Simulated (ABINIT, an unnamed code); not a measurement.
# A GW run on SrCl2 (Fm-3m) in ABINIT, with inputs changed, part 2 of 2

A base run on SrCl2 (Fm-3m), then changed inputs.

ABINIT 10.8.3.22 (patched build); PBE and many-body steps on it, plane waves. Known limits of the many-body steps: not at the basis limit; no spin-orbit coupling; coarse k mesh.

So far. Step 2 (Screening, 2×2×2 mesh, 68 bands, screening to 114.3 eV): Local fields lower ε∞ by 15 %. On a Γ-centred mesh this coarse the value itself is usually too large, while a short band sum pulls it down. Step 3 (Base): The gap on the mesh goes from 5.34 eV to 7.26 eV, a correction of +1.92 eV.

## 4. Smaller part of the screening matrix

Level of this step: G0W0 on PBE, plane waves, norm-conserving pseudopotentials (ABINIT).

File run.abi:

```
acell 3*1.0 Angstrom
rprim 
  -0.000000000000 3.488350000000 3.488350000000
  3.488350000000 -0.000000000000 3.488350000000
  3.488350000000 3.488350000000 -0.000000000000
ntypat 2
znucl 38 17
natom 3
typat 1 2 2
xred 
  0.000000000000 0.000000000000 0.000000000000
  0.250000000000 0.250000000000 0.250000000000
  0.750000000000 0.750000000000 0.750000000000
pp_dirpath "pseudos"
pseudos "Sr.upf, Cl.upf"
ecut 28
ngkpt 2 2 2
nshiftk 1
shiftk 0 0 0
kptopt 1
chksymbreak 0
istwfk *1
occopt 1
irdwfk 1
optdriver 4
nband 68
gwcalctyp 0
ecutsigx 28
symsigma 1
nkptgw 2
kptgw 
  0.5000000000 0.5000000000 0.0000000000
  0.0000000000 0.0000000000 0.0000000000
bdgw 
  10 14
  10 15
ecuteps 2.1
irdscr 1
ppmodel 1
indata_prefix "in"
outdata_prefix "out"
tmpdata_prefix "tmp"
```

Run with:

```bash
abinit run.abi > log
```

The program printed:

```text
.Version 10.8.3.22 of ABINIT. v10.8.2 released Aug 2026.

 Symmetries : space group Fm -3 m (#225); Bravais cF (face-center cubic)
[... echo of the input left out ...]
== DATASET  1 ==================================================================
-   mpi_nproc: 1, omp_nthreads: -1 (-1 if OMP is not activated)

--- !DatasetInfo
iteration_state: {dtset: 1, }
dimensions: {natom: 3, nkpt: 3, mband: 68, nsppol: 1, nspinor: 1, nspden: 1, mpw: 4088, }
cutoff_energies: {ecut:  28.0, pawecutdg:  -1.0, }
electrons: {nelect:   2.40000000E+01, charge:   0.00000000E+00, occopt:   1.00000000E+00, tsmear:   1.00000000E-02, }

 SIGMA: Calculation of the GW corrections

 Based on a program developped by R.W. Godby, V. Olevano, G. Onida, and L. Reining.
 Incorporated in ABINIT by V. Olevano, G.-M. Rignanese, and M. Torrent.
.Using double precision arithmetic ; gwpc =  8

[... cell and pseudopotentials left out ...]
--------------------------------------------------------------------------------

 ==== K-mesh for the wavefunctions ====
 Number of points in the irreducible wedge :     3
[... list of points left out ...]
 Together with 48 symmetry operations and time-reversal symmetry
 yields     8 points in the full Brillouin Zone.

 ==== Q-mesh for screening function ====
 Number of points in the irreducible wedge :     3
[... list of points left out ...]
 Together with 48 symmetry operations and time-reversal symmetry
 yields     8 points in the full Brillouin Zone.

 vcoul_init : cutoff-mode = AUXILIARY_FUNCTION
 q-points for optical limit:   1
     1)      0.000010    0.000020    0.000030
 setmesh: FFT mesh size selected  =    45x   45x   45
          total number of points  =        91125

 Number of electrons calculated from density =   24.0000; Expected =   24.0000
[...]
number of omega for Sigma on real axis              0
 max omega for Sigma on real axis  [eV]           0.00
 zcut for avoiding poles [eV]                     0.10

 EPSILON^-1 parameters (SCR file):
 dimension of the eps^-1 matrix on file            259
 dimension of the eps^-1 matrix used                65
 number of plane-waves for wavefunctions          4015
 number of bands                                    68
 number of q-points in IBZ                           3
 number of frequencies                               2
 number of real frequencies                          1
 number of imag frequencies                          1

 matrix elements of self-energy operator (all in [eV])

 Perturbative Calculation

--- !SelfEnergy_ee
iteration_state: {dtset: 1, }
kpoint     : [   0.500,    0.500,    0.000, ]
spin       : 1
KS_gap     :    5.512
QP_gap     :    7.746
Delta_QP_KS:    2.234
data: !SigmaeeData |
     Band     E0 <VxcDFT>   SigX SigC(E0)      Z dSigC/dE  Sig(E)    E-E0       E
       10   1.271 -14.390 -18.136   2.544   0.824  -0.213 -15.381  -0.991   0.280
       11   1.271 -14.390 -18.136   2.544   0.824  -0.213 -15.381  -0.991   0.280
       12   1.668 -14.805 -18.519   2.570   0.825  -0.213 -15.749  -0.944   0.724
[...]
--- !SelfEnergy_ee
iteration_state: {dtset: 1, }
kpoint     : [   0.000,    0.000,    0.000, ]
spin       : 1
KS_gap     :    5.677
QP_gap     :    7.601
Delta_QP_KS:    1.924
data: !SigmaeeData |
     Band     E0 <VxcDFT>   SigX SigC(E0)      Z dSigC/dE  Sig(E)    E-E0       E
[...]
14   7.776  -9.730  -4.691  -3.054   0.862  -0.161  -8.019   1.710   9.486
       15   7.776  -9.730  -4.691  -3.054   0.862  -0.161  -8.019   1.710   9.486

== END DATASET(S) ==============================================================
================================================================================

 -outvars: echo values of variables after computation  --------
           etotal      0.0000000000E+00
            nband          68
             nkpt           3
          spgroup         225
 [... the other variables as echoed above ...]

 Calculation completed.
```

Numbers from this step:

| Item | Value |
| --- | --- |
| G0W0 gap on the points computed | 7.191 eV |
| starting gap on the mesh | 5.343 eV |
| k of the valence top | 0.5, 0.5, 0 |
| k of the conduction bottom | 0, 0, 0 |
| Z at the valence top | 0.825 |
| Z at the conduction bottom | 0.867 |
| least direct G0W0 gap on the computed points | 7.601 eV |

## 5. Another k mesh than the file's

run.abi, as its differences from that of step 4:

```diff
@@ -16,3 +16,3 @@
 ecut 28
-ngkpt 2 2 2
+ngkpt 3 3 3
 nshiftk 1
@@ -36,3 +36,3 @@
   10 15
-ecuteps 2.1
+ecuteps 4.2
 irdscr 1
```

Run with:

```bash
abinit run.abi > log
```

The program printed:

```text
.Version 10.8.3.22 of ABINIT. v10.8.2 released Aug 2026.

 Symmetries : space group Fm -3 m (#225); Bravais cF (face-center cubic)
================================================================================
 Values of the parameters that define the memory need of the present run
     intxc =       0    ionmov =       0      iscf =       7    lmnmax =       6
     lnmax =       6     mgfft =      48  mpssoang =       3    mqgrid =    3001
     natom =       3  nloc_mem =       1    nspden =       1   nspinor =       1
    nsppol =       1      nsym =      48    n1xccc =    2501    ntypat =       2
    occopt =       1   xclevel =       2
-    mband =          68        mffmem =           1         mkmem =           4
       mpw =        4087          nfft =      110592          nkpt =           4
================================================================================
  Rough estimation (10% accuracy) of disk space for files :
================================================================================

--------------------------------------------------------------------------------
------------- Echo of variables that govern the present computation ------------
--------------------------------------------------------------------------------
 -outvars: echo values of preprocessed input variables --------
            acell      1.8897261259E+00  1.8897261259E+00  1.8897261259E+00 Bohr

             bdgw          10      14      10      15
      chksymbreak           0
             ecut      2.80000000E+01 Hartree
          ecuteps      4.20000000E+00 Hartree
         ecutsigx      2.80000000E+01 Hartree
          ecutwfn      2.80000000E+01 Hartree
-          fftalg         112
           irdscr           1
           irdwfk           1

[...]
SIGMA: Calculation of the GW corrections

 Based on a program developped by R.W. Godby, V. Olevano, G. Onida, and L. Reining.
 Incorporated in ABINIT by V. Olevano, G.-M. Rignanese, and M. Torrent.
.Using double precision arithmetic ; gwpc =  8

 Real(R)+Recip(G) space primitive vectors, cartesian coordinates (Bohr,Bohr^-1):
 R(1)=  0.0000000  6.5920261  6.5920261  G(1)= -0.0758492  0.0758492  0.0758492
 R(2)=  6.5920261  0.0000000  6.5920261  G(2)=  0.0758492 -0.0758492  0.0758492
 R(3)=  6.5920261  6.5920261  0.0000000  G(3)=  0.0758492  0.0758492 -0.0758492
 Unit cell volume ucvol=  5.7291047E+02 bohr^3
 Angles (23,13,12)=  6.00000000E+01  6.00000000E+01  6.00000000E+01 degrees

--- Pseudopotential description ------------------------------------------------
- Sr Generated using ONCVPSP code by D. R. Hamann
- 38.00000  10.00000  171031                  znucl, zion, pspdat
12 -101130 2 -1 1834                          pspcod,pspxc,lmax,lloc,mmax
     nproj     2     2     2
  pspatm : epsatm=   12.84204793
         --- l  ekb(1:nproj) -->
[...]
pspatm: atomic psp has been read  and splines computed

- Cl Generated using ONCVPSP code by D. R. Hamann
- 17.00000   7.00000  171031                  znucl, zion, pspdat
12 -101130 2 -1 1028                          pspcod,pspxc,lmax,lloc,mmax
     nproj     2     2     2
  pspatm : epsatm=    9.12776517
         --- l  ekb(1:nproj) -->
[...]
1    3.821713    1.107519
             2   -2.938609   -0.805455
 pspatm: atomic psp has been read  and splines computed

   7.46341878E+02                                ecore*ucvol(ha*bohr**3)
--------------------------------------------------------------------------------

--- !ERROR
message: |
    Cannot continue, basic dimensions/parameters reported in the header do not agree with input file.
    Check consistency between the content of the WFK external file and the input file.

--- from the log ---
Cannot continue, basic dimensions/parameters reported in the header do not agree with input file.
    Check consistency between the content of the WFK external file and the input file.
```

The run stopped with an error.

The program's words: Cannot continue, basic dimensions/parameters reported in the header do not agree with input file. Check consistency between the content of the WFK external file and the input file.

The fault put into this input: another k mesh than the file's.

## 6. Side by side

| run | mesh | bands | screening cutoff (eV) | DFT gap (eV) | gap on the mesh (eV) | direct (eV) | ε∞ used |
| --- | --- | --- | --- | --- | --- | --- | --- |
| base | 2×2×2 | 68 | 114.3 | 5.343 | 7.261 | 7.663 | 2.86 |
| smaller part of the screening matrix | 2×2×2 | 68 | 57.1 | 5.343 | 7.191 | 7.601 | 2.86 |

## 7. What came out

| Quantity | Value |
| --- | --- |
| base | 7.261 eV |
| smaller part of the screening matrix | 7.191 eV |
| known limits | not at the basis limit; no spin-orbit coupling; coarse k mesh |

What this shows: Smaller part of the screening matrix: −0.070 eV against base (keys changed: ecuteps). Bands and cutoff are finite, so the gap is not at the basis limit. The miss can reach some tenths of an eV and take either sign; the mesh is an error of its own. In the G0W0 runs levels were corrected at 2 k points alone, so a gap called «on the mesh» is the least over those, and an edge elsewhere would be missed. The 2×2×2 mesh is coarse for this cell, which bears on the long-range parts of exchange and screening. The many-body steps are scalar-relativistic: spin-orbit coupling is not in them.

[Paths, hosts, dates, memory and timing lines, banners, echoed tables and standing remarks are left out of the program output.]

[Logs are printed without paths, hosts, clocks, repeated set-up lines and the standing remarks that a program may print on its own settings, such as how far it seeks lower states.]

[Runs of the session that timed out or met a known fault of the program may be left out.]

[Hosts, paths, dates, database ids (printed as entryN), source tags and the programs' standing remarks are cut or masked in the printed files.]

[G0W0 gaps are taken among the corrected bands and points alone; a level outside them can change the order at an edge.]

[Where the unnamed code stands beside ABINIT at settings called matched, ABINIT's density can come from a denser mesh and the files from another edition; pairs whose starting gaps differed by over 0.03 eV were left out, so agreement reads better than it is.]
